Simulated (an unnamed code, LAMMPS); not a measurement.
**Glassy 70SiO2-16B2O3-7Na2O-7K2O (mol %) (146 atoms): where an added charge goes**

Aim: add and remove one electron in glassy 70SiO2-16B2O3-7Na2O-7K2O (mol %) (146 atoms), with atoms held and relaxed, and read trapping energy and localisation.

Main program and level: unnamed code; Kohn-Sham DFT, LDA, PAW (set soft_2), plane waves.

### Step 1. The starting structure

The cell holds 146 atoms: 31 Si, 14 B, 6 Na, 6 K and 89 O. Its edges and angles: a = 12.609 Å, b = 12.609 Å, c = 12.609 Å, α = 90.0°, β = 90.0°, γ = 90.0°. 146 atoms (31 Si, 14 B, 6 Na, 6 K, 89 O) placed at random at 2.25 g/cm³, melted at 3000 K for 20 ps at fixed volume with the Buckingham and Coulomb pair potential of Guillot and Sator (Geochim. Cosmochim. Acta 71, 1249 (2007)) with the boron terms of Wang et al. (J. Non-Cryst. Solids 498, 294 (2018)). Quenched from 3000 K to 300 K at 20 K/ps and fixed volume, held 10 ps at zero pressure.

Limits known from the start: The quench rate of 20 K/ps far exceeds what a furnace or splat quench reaches, so expect more defects and frozen-in strain than in a real sample. The network of bonds at the start is that of the classical potential that made the cell, and needn't be the one that DFT or experiment would give. The Brillouin zone is sampled at Γ only, in a cell whose shortest periodic width is 13 Å.

### Step 2. Single point at the start

The forces at the start show how far the geometry lies from a minimum of this functional.

File input.yaml:

```yaml
crystal:
  lattice:
    - [12.60884, 0.0, 0.0]
    - [0.0, 12.60884, 0.0]
    - [0.0, 0.0, 12.60884]
  atoms:
    - { symbol: Si, position: [0.59461, 0.10406, 0.86239] }
    - { symbol: Si, position: [0.30557, 0.03579, 0.96279] }
    - { symbol: Si, position: [0.59534, 0.67296, 0.7854] }
    - { symbol: Si, position: [0.24392, 0.11809, 0.49053] }
    - { symbol: Si, position: [0.61038, 0.42456, 0.80717] }
    - { symbol: Si, position: [0.85992, 0.51929, 0.20399] }
    - { symbol: Si, position: [0.64169, 0.97531, 0.50261] }
    - { symbol: Si, position: [0.07943, 0.2969, 0.76995] }
    - { symbol: Si, position: [0.02384, 0.06651, 0.58812] }
    - { symbol: Si, position: [0.87131, 0.54761, 0.9441] }
    - { symbol: Si, position: [0.04675, 0.68752, 0.63525] }
    - { symbol: Si, position: [0.55931, 0.34946, 0.03605] }
    - { symbol: Si, position: [0.51717, 0.04037, 0.08824] }
    - { symbol: Si, position: [0.0428, 0.72791, 0.87083] }
    - { symbol: Si, position: [0.9382, 0.95069, 0.79389] }
    - { symbol: Si, position: [0.91056, 0.2894, 0.51537] }
    - { symbol: Si, position: [0.18048, 0.62158, 0.04707] }
    - { symbol: Si, position: [0.19522, 0.93519, 0.1372] }
    - { symbol: Si, position: [0.82786, 0.28346, 0.28169] }
    - { symbol: Si, position: [0.08609, 0.44446, 0.56404] }
    - { symbol: Si, position: [0.91585, 0.06047, 0.01907] }
    - { symbol: Si, position: [0.48311, 0.82744, 0.61781] }
    - { symbol: Si, position: [0.42001, 0.91158, 0.2382] }
    - { symbol: Si, position: [0.79696, 0.64684, 0.6591] }
    - { symbol: Si, position: [0.82739, 0.74598, 0.25601] }
    - { symbol: Si, position: [0.11928, 0.7828, 0.4178] }
    - { symbol: Si, position: [0.27004, 0.17124, 0.77247] }
    - { symbol: Si, position: [0.03185, 0.24737, 0.12904] }
    - { symbol: Si, position: [0.9831, 0.99066, 0.36984] }
    - { symbol: Si, position: [0.75318, 0.22254, 0.00028] }
    - { symbol: Si, position: [0.48598, 0.27028, 0.49142] }
    - { symbol: B, position: [0.1141, 0.40093, 0.97147] }
    [... 108 atom lines left out ...]
    - { symbol: O, position: [0.72127, 0.21369, 0.26151] }
    - { symbol: O, position: [0.38852, 0.05825, 0.05887] }
    - { symbol: O, position: [0.09856, 0.67839, 0.34474] }
    - { symbol: O, position: [0.98507, 0.84312, 0.84445] }
    - { symbol: O, position: [0.8613, 0.28072, 0.9663] }
    - { symbol: O, position: [0.91466, 0.77437, 0.16203] }
kpoints:
  mp_grid: { grid: [1, 1, 1] }
hamiltonian:
  xc: lda
scf:
  occupations: { method: gaussian, width: 0.05 }
output:
  forces: true
```

Command:

```
> dft run input.yaml --threads 4 --pin off --max-ram 15872MiB --backend cpu --events-out ev --progress --plain --runs-dir out
```

Numbers of over 12 decimals in the logs are rounded to 6 here.

The program printed:

```text
[...]
Pseudopotentials: kind: paw
Pseudopotential: Si, paw, valence charge 4, recommended cutoff 420 eV (normal), Si.paw
Pseudopotential: B, paw, valence charge 3, recommended cutoff 420 eV (normal), B.paw
Pseudopotential: Na, paw, valence charge 9, recommended cutoff 420 eV (normal), Na.paw
Pseudopotential: K, paw, valence charge 9, recommended cutoff 420 eV (normal), K.paw
Pseudopotential: O, paw, valence charge 6, recommended cutoff 420 eV (normal), O.paw
[...]
Crystal: 146 atoms, lattice volume = 2004.589 Å³
Basis set: ecut = 420 eV, 39127 PW (Γ)
Bands: 550, of which v1, the nominal top of the filled ones, is band 404 counted from 1 (403 counted from 0)
Symmetry: 1 space group operations
Space group: P1 (ITA 1), of the structure as read, at distance tolerance 1.3e-4 Å
k-points: 1
[...]
Initial density: superposition of atomic densities (neutral atoms: chi_scale 0, normalization atom), corrected by the library's trained network
Initial wavefunctions: pseudopotential atomic-orbital guess
[...]
SCF iter   1: F=—  HF=-88299.821045 eV  |F-HF|=—  |Δ(HF+E_count)|=         —  Δρ=1.32e-2  dr2=3.34e0  ethr=1.77e-3  ⟨swp⟩=6.0  Hψ=2611  notcnv=0  defer=125
preconditioner: auto → Resta (q_TF=auto, 2.345 Å⁻¹)  ε∞=3.1  [insulator: Δε(μ)=0.999 eV  Ē_g=15.920 eV  σ=0.050 eV  W_gap=1.00  n_scr=460 (ndim 8)  ℏωp=23.2 eV  f_vac=0.175  D(μ)=0.00/eV (n_scr^D=0)  ε∞_Penn≈3.1]
SCF iter   2: F=—  HF=-88298.888903 eV  |F-HF|=—  |Δ(HF+E_count)|=   9.32e-1  Δρ=3.94e-3  dr2=2.07e-1  ethr=4.13e-4  ⟨swp⟩=2.0  Hψ=931  notcnv=0  defer=141
SCF iter   3: F=—  HF=-88298.835645 eV  |F-HF|=—  |Δ(HF+E_count)|=   5.33e-2  Δρ=1.75e-3  dr2=7.25e-2  ethr=2.56e-5  ⟨swp⟩=2.0  Hψ=707  notcnv=0  defer=59
automatic band count: iteration 3 solves 468 bands in place of 550: the levels show a gap, and the empty bands left out lie too high to hold charge; the band table lists the bands solved (type scf.n_extra_bands for more)
SCF iter   4: F=—  HF=-88298.816575 eV  |F-HF|=—  |Δ(HF+E_count)|=   1.91e-2  Δρ=1.11e-3  dr2=2.37e-2  ethr=8.97e-6  ⟨swp⟩=2.0  Hψ=704  notcnv=0  defer=59
SCF iter   5: F=—  HF=-88298.811578 eV  |F-HF|=—  |Δ(HF+E_count)|=   5.00e-3  Δρ=2.60e-4  dr2=1.84e-3  ethr=2.93e-6  ⟨swp⟩=2.0  Hψ=839  notcnv=0  defer=58
[...]
SCF iter  11: F=—  HF=-88298.812041 eV  |F-HF|=—  |Δ(HF+E_count)|=   1.62e-7  Δρ=2.49e-6  dr2=1.39e-7  ethr=7.45e-11  ⟨swp⟩=3.0  Hψ=717  notcnv=0  defer=58
SCF iter  12: F=-88298.812041 eV  HF=-88298.812041 eV  |F-HF|=1.04e-8  |Δ(HF+E_count)|=   3.56e-8  Δρ=8.35e-7  dr2=2.06e-8  ethr=1.24e-11  ⟨swp⟩=4.0  Hψ=1328  notcnv=0
SCF 1 converged in 12 iterations: F = -88298.812041 eV  dr2 = 2.06e-8
[...]
SCF converged after 12 iterations
Free energy (F): -88298.812041 eV
Harris-Foulkes:  -88298.812041 eV  (|F-HF|=1.04e-8)
Internal energy: -88298.812041 eV  (E = F + TS)
E sigma→0 (E₀):  -88298.812041 eV
Fermi energy:    4.780281 eV
--- Per-component energies (eV) ---
[...]
Σ components = -88298.812041   (vs F -88298.812041, Δ=0.00e0)
--- Forces (eV/Å), atoms counted from 1 ---
  atom   1  Si    -1.31351056     0.82855823    -0.61995843
  atom   2  Si     0.17636769    -0.34367905     0.40584177
  atom   3  Si     0.82324146    -0.42561696     0.14801553
  atom   4  Si     0.94341640     0.66554710    -2.88700674
[...]
atom 146  O      1.17811421     0.77007912    -0.99132966
  max |Σ_I F_I| component: 1.19e-4 eV/Å
```

Wall time 28 s (4 threads of Arm Neoverse V2, shared host); peak memory 2.8 GiB.

Reading the cycles: dr2 is the Hartree energy of the density residual (eV), the measure of convergence; HF is the Harris–Foulkes estimate of the energy, which meets the free energy F at convergence.

The r.m.s. force at the start is 1.1 eV/Å.

### Step 3. Relaxation

The atoms are relaxed in the fixed cell, aiming at the force tolerance of the input.

File input.yaml:

```yaml
crystal:
  lattice:
    - [12.60884, 0.0, 0.0]
    - [0.0, 12.60884, 0.0]
    - [0.0, 0.0, 12.60884]
  atoms:
    [... the 146 atom lines of step 2 ...]
kpoints:
  mp_grid: { grid: [1, 1, 1] }
hamiltonian:
  xc: lda
scf:
  occupations: { method: gaussian, width: 0.05 }
output:
  forces: true
relax:
  f_tol: 0.05
  max_steps: 120
```

The program printed:

```text
[...]
Crystal: 146 atoms, lattice volume = 2004.589 Å³
Basis set: ecut = 420 eV, 39127 PW (Γ)
Bands: 550, of which v1, the nominal top of the filled ones, is band 404 counted from 1 (403 counted from 0)
Symmetry: 1 space group operations
[...]
k-points: 1
[...]
SCF iter   1: F=—  HF=-88299.821045 eV  |F-HF|=—  |Δ(HF+E_count)|=         —  Δρ=1.32e-2  dr2=3.34e0  ethr=1.77e-3  ⟨swp⟩=6.0  Hψ=2611  notcnv=0  defer=125
[...]
SCF iter   8: F=-88298.812037 eV  HF=-88298.812036 eV  |F-HF|=9.50e-7  |Δ(HF+E_count)|=   2.22e-6  Δρ=2.25e-5  dr2=1.35e-5  ethr=7.74e-9  ⟨swp⟩=3.0  Hψ=1671  notcnv=0
SCF 1 converged in 8 iterations: F = -88298.812037 eV  dr2 = 1.35e-5
[...]
relax step   1: F+E_penalty+E_count = -88298.81203707 eV  Δ(F+E_penalty+E_count) = +0.000e0 eV  max|allowed force component| = 3.955e0 eV/Å  Δτ_max = 0.0000 Å  (8 SCF iters, dr2 threshold 6.25e-5 eV, accepted)
[...]
relax step   2: F+E_penalty+E_count = -88304.18533139 eV  Δ(F+E_penalty+E_count) = -5.373e0 eV  max|allowed force component| = 2.547e0 eV/Å  Δτ_max = 0.1990 Å  (7 SCF iters, dr2 threshold 1.00e-4 eV, accepted)
[...]
relax step   3: F+E_penalty+E_count = -88307.98628436 eV  Δ(F+E_penalty+E_count) = -3.801e0 eV  max|allowed force component| = 1.034e0 eV/Å  Δτ_max = 0.1958 Å  (7 SCF iters, dr2 threshold 1.00e-4 eV, accepted)
relax step   4: F+E_penalty+E_count = -88309.40284627 eV  Δ(F+E_penalty+E_count) = -1.417e0 eV  max|allowed force component| = 8.827e-1 eV/Å  Δτ_max = 0.1954 Å  (7 SCF iters, dr2 threshold 1.00e-4 eV, accepted)
relax step   5: F+E_penalty+E_count = -88310.27155741 eV  Δ(F+E_penalty+E_count) = -8.687e-1 eV  max|allowed force component| = 7.478e-1 eV/Å  Δτ_max = 0.1950 Å  (7 SCF iters, dr2 threshold 1.00e-4 eV, accepted)
relax step   6: F+E_penalty+E_count = -88310.93945148 eV  Δ(F+E_penalty+E_count) = -6.679e-1 eV  max|allowed force component| = 5.093e-1 eV/Å  Δτ_max = 0.1950 Å  (6 SCF iters, dr2 threshold 1.00e-4 eV, accepted)
relax step   7: F+E_penalty+E_count = -88311.60186235 eV  Δ(F+E_penalty+E_count) = -6.624e-1 eV  max|allowed force component| = 4.592e-1 eV/Å  Δτ_max = 0.1953 Å  (7 SCF iters, dr2 threshold 1.00e-4 eV, accepted)
relax step   8: F+E_penalty+E_count = -88312.04651166 eV  Δ(F+E_penalty+E_count) = -4.446e-1 eV  max|allowed force component| = 4.452e-1 eV/Å  Δτ_max = 0.1956 Å  (7 SCF iters, dr2 threshold 9.78e-5 eV, accepted)
relax step   9: F+E_penalty+E_count = -88312.40861893 eV  Δ(F+E_penalty+E_count) = -3.621e-1 eV  max|allowed force component| = 3.931e-1 eV/Å  Δτ_max = 0.1954 Å  (7 SCF iters, dr2 threshold 1.00e-4 eV, accepted)
relax step  10: F+E_penalty+E_count = -88312.70410895 eV  Δ(F+E_penalty+E_count) = -2.955e-1 eV  max|allowed force component| = 3.353e-1 eV/Å  Δτ_max = 0.1952 Å  (7 SCF iters, dr2 threshold 1.00e-4 eV, accepted)
relax step  11: F+E_penalty+E_count = -88312.93940644 eV  Δ(F+E_penalty+E_count) = -2.353e-1 eV  max|allowed force component| = 2.503e-1 eV/Å  Δτ_max = 0.1953 Å  (7 SCF iters, dr2 threshold 8.19e-5 eV, accepted)
relax step  12: F+E_penalty+E_count = -88313.15175560 eV  Δ(F+E_penalty+E_count) = -2.123e-1 eV  max|allowed force component| = 1.932e-1 eV/Å  Δτ_max = 0.1942 Å  (7 SCF iters, dr2 threshold 3.49e-5 eV, accepted)
relax step  13: F+E_penalty+E_count = -88313.28854154 eV  Δ(F+E_penalty+E_count) = -1.368e-1 eV  max|allowed force component| = 1.612e-1 eV/Å  Δτ_max = 0.1952 Å  (7 SCF iters, dr2 threshold 2.08e-5 eV, accepted)
relax step  14: F+E_penalty+E_count = -88313.39816759 eV  Δ(F+E_penalty+E_count) = -1.096e-1 eV  max|allowed force component| = 1.099e-1 eV/Å  Δτ_max = 0.1917 Å  (7 SCF iters, dr2 threshold 1.55e-5 eV, accepted)
relax step  15: F+E_penalty+E_count = -88313.47855345 eV  Δ(F+E_penalty+E_count) = -8.039e-2 eV  max|allowed force component| = 1.419e-1 eV/Å  Δτ_max = 0.1955 Å  (7 SCF iters, dr2 threshold 5.62e-6 eV, accepted)
relax step  16: F+E_penalty+E_count = -88313.52135389 eV  Δ(F+E_penalty+E_count) = -4.280e-2 eV  max|allowed force component| = 1.477e-1 eV/Å  Δτ_max = 0.1956 Å  (7 SCF iters, dr2 threshold 9.37e-6 eV, accepted)
relax step  17: F+E_penalty+E_count = -88313.55917393 eV  Δ(F+E_penalty+E_count) = -3.782e-2 eV  max|allowed force component| = 1.531e-1 eV/Å  Δτ_max = 0.1957 Å  (7 SCF iters, dr2 threshold 2.18e-5 eV, accepted)
relax step  18: F+E_penalty+E_count = -88313.59426993 eV  Δ(F+E_penalty+E_count) = -3.510e-2 eV  max|allowed force component| = 1.016e-1 eV/Å  Δτ_max = 0.1958 Å  (7 SCF iters, dr2 threshold 2.34e-5 eV, accepted)
relax step  19: F+E_penalty+E_count = -88313.61839224 eV  Δ(F+E_penalty+E_count) = -2.412e-2 eV  max|allowed force component| = 9.040e-2 eV/Å  Δτ_max = 0.1952 Å  (7 SCF iters, dr2 threshold 4.54e-6 eV, accepted)
relax step  20: F+E_penalty+E_count = -88313.62642135 eV  Δ(F+E_penalty+E_count) = -8.029e-3 eV  max|allowed force component| = 9.307e-2 eV/Å  Δτ_max = 0.1109 Å  (7 SCF iters, dr2 threshold 3.60e-6 eV, accepted)
relax step  21: F+E_penalty+E_count = -88313.63460155 eV  Δ(F+E_penalty+E_count) = -8.180e-3 eV  max|allowed force component| = 9.308e-2 eV/Å  Δτ_max = 0.0384 Å  (6 SCF iters, dr2 threshold 6.86e-6 eV, accepted)
relax step  22: F+E_penalty+E_count = -88313.65211621 eV  Δ(F+E_penalty+E_count) = -1.751e-2 eV  max|allowed force component| = 1.639e-1 eV/Å  Δτ_max = 0.1545 Å  (7 SCF iters, dr2 threshold 8.66e-6 eV, accepted)
relax step  23: F+E_penalty+E_count = -88313.66927745 eV  Δ(F+E_penalty+E_count) = -1.716e-2 eV  max|allowed force component| = 2.263e-1 eV/Å  Δτ_max = 0.1940 Å  (7 SCF iters, dr2 threshold 2.69e-5 eV, accepted)
relax step  24: F+E_penalty+E_count = -88313.70009031 eV  Δ(F+E_penalty+E_count) = -3.081e-2 eV  max|allowed force component| = 3.262e-1 eV/Å  Δτ_max = 0.1949 Å  (7 SCF iters, dr2 threshold 5.12e-5 eV, accepted)
relax step  25: F+E_penalty+E_count = -88313.75836106 eV  Δ(F+E_penalty+E_count) = -5.827e-2 eV  max|allowed force component| = 3.259e-1 eV/Å  Δτ_max = 0.1939 Å  (6 SCF iters, dr2 threshold 1.00e-4 eV, accepted)
relax step  26: F+E_penalty+E_count = -88313.83171629 eV  Δ(F+E_penalty+E_count) = -7.336e-2 eV  max|allowed force component| = 2.848e-1 eV/Å  Δτ_max = 0.1951 Å  (7 SCF iters, dr2 threshold 1.00e-4 eV, accepted)
relax step  27: F+E_penalty+E_count = -88313.87447336 eV  Δ(F+E_penalty+E_count) = -4.276e-2 eV  max|allowed force component| = 4.584e-1 eV/Å  Δτ_max = 0.1945 Å  (6 SCF iters, dr2 threshold 6.19e-5 eV, accepted)
relax step  28: F+E_penalty+E_count = -88313.89302721 eV  Δ(F+E_penalty+E_count) = -1.855e-2 eV  max|allowed force component| = 2.928e-1 eV/Å  Δτ_max = 0.0754 Å  (6 SCF iters, dr2 threshold 1.00e-4 eV, accepted)
relax step  29: F+E_penalty+E_count = -88313.91347427 eV  Δ(F+E_penalty+E_count) = -2.045e-2 eV  max|allowed force component| = 1.127e-1 eV/Å  Δτ_max = 0.0602 Å  (5 SCF iters, dr2 threshold 3.50e-5 eV, accepted)
relax step  30: F+E_penalty+E_count = -88313.93003255 eV  Δ(F+E_penalty+E_count) = -1.656e-2 eV  max|allowed force component| = 1.225e-1 eV/Å  Δτ_max = 0.0637 Å  (9 SCF iters, accepted)
relax step  31: F+E_penalty+E_count = -88313.93989733 eV  Δ(F+E_penalty+E_count) = -9.865e-3 eV  max|allowed force component| = 1.059e-1 eV/Å  Δτ_max = 0.0620 Å  (9 SCF iters, accepted)
relax step  32: F+E_penalty+E_count = -88313.94681963 eV  Δ(F+E_penalty+E_count) = -6.922e-3 eV  max|allowed force component| = 1.030e-1 eV/Å  Δτ_max = 0.0534 Å  (6 SCF iters, dr2 threshold 8.37e-6 eV, accepted)
relax step  33: F+E_penalty+E_count = -88313.95251109 eV  Δ(F+E_penalty+E_count) = -5.691e-3 eV  max|allowed force component| = 7.940e-2 eV/Å  Δτ_max = 0.0349 Å  (6 SCF iters, dr2 threshold 7.92e-6 eV, accepted)
relax step  34: F+E_penalty+E_count = -88313.94653683 eV  Δ(F+E_penalty+E_count) = +5.974e-3 eV  max|allowed force component| = 1.397e-1 eV/Å  Δτ_max = 0.2000 Å  (8 SCF iters, dr2 threshold 3.75e-6 eV, rejected (line search))
relax step  35: F+E_penalty+E_count = -88313.96219039 eV  Δ(F+E_penalty+E_count) = -9.679e-3 eV  max|allowed force component| = 5.388e-2 eV/Å  Δτ_max = 0.0960 Å  (9 SCF iters, accepted)
relax step  36: F+E_penalty+E_count = -88313.96253642 eV  Δ(F+E_penalty+E_count) = -3.460e-4 eV  max|allowed force component| = 9.681e-2 eV/Å  Δτ_max = 0.0305 Å  (8 SCF iters, accepted)
relax step  37: F+E_penalty+E_count = -88313.96054321 eV  Δ(F+E_penalty+E_count) = +1.993e-3 eV  max|allowed force component| = 7.083e-2 eV/Å  Δτ_max = 0.0483 Å  (7 SCF iters, dr2 threshold 4.32e-6 eV, rejected (line search))
[...]
relax step  38: F+E_penalty+E_count = -88313.96568877 eV  Δ(F+E_penalty+E_count) = -3.152e-3 eV  max|allowed force component| = 1.886e-2 eV/Å  Δτ_max = 0.0239 Å  (8 SCF iters, accepted)
SCF converged after 8 iterations
Free energy (F): -88313.965689 eV
[...]
Internal energy: -88313.965689 eV  (E = F + TS)
E sigma→0 (E₀):  -88313.965689 eV
Fermi energy:    4.869987 eV
[...]
--- Forces (eV/Å), atoms counted from 1 ---
  atom   1  Si     0.00814547    -0.00273328     0.01565965
  atom   2  Si     0.00299436    -0.00457745     0.00136970
  atom   3  Si     0.00326812     0.00286531     0.00379706
  atom   4  Si     0.00038636     0.00234857     0.00214719
  atom   5  Si    -0.00909418     0.00349298     0.00397032
  atom   6  Si    -0.00158840     0.01356146    -0.00154697
  atom   7  Si    -0.00568932     0.00087349    -0.00006342
  atom   8  Si     0.00947590    -0.00292505    -0.00720407
  atom   9  Si     0.00468847     0.00308525    -0.00177623
  atom  10  Si     0.00560395     0.00758481     0.00629967
  atom  11  Si     0.00019524     0.00069360    -0.00085233
  atom  12  Si    -0.00748843     0.00905128    -0.00130540
  atom  13  Si    -0.00057389    -0.00496489     0.00068873
  atom  14  Si     0.00006024    -0.00297990     0.00046197
[...]
atom 145  O      0.00687549    -0.00358378     0.00176954
  atom 146  O      0.00635174    -0.00102342    -0.00252999
  max |Σ_I F_I| component: 1.33e-4 eV/Å
--- Relaxed structure (38 steps of the walk, 36 accepted, 0 SCFs on fresh bases) ---
  F+E_penalty+E_count = -88313.96568877 eV   max|allowed force component| = 1.886e-2 eV/Å
  atoms:
    - { symbol: Si, position: [0.599366, 0.081422, 0.865293] }
    - { symbol: Si, position: [0.324400, 0.034770, 0.974704] }
    - { symbol: Si, position: [0.590939, 0.655985, 0.769456] }
    - { symbol: Si, position: [0.239172, 0.129226, 0.485516] }
[...]
- { symbol: O, position: [0.929642, 0.790803, 0.172293] }
```

It took 12 min on 4 threads; peak memory 2.8 GiB; 47 min of CPU time.

The relaxation converged after 38 steps, 15.2 eV below its start, with a largest force component of 0.019 eV/Å.

[end of part 1 of 4]

[Logs are printed without paths, hosts, clocks, repeated set-up lines and the standing remarks that a program may print on its own settings, such as how far it seeks lower states.]

[Hosts, paths, dates, database ids (printed as entryN), source tags and the programs' standing remarks are cut or masked in the printed files.]
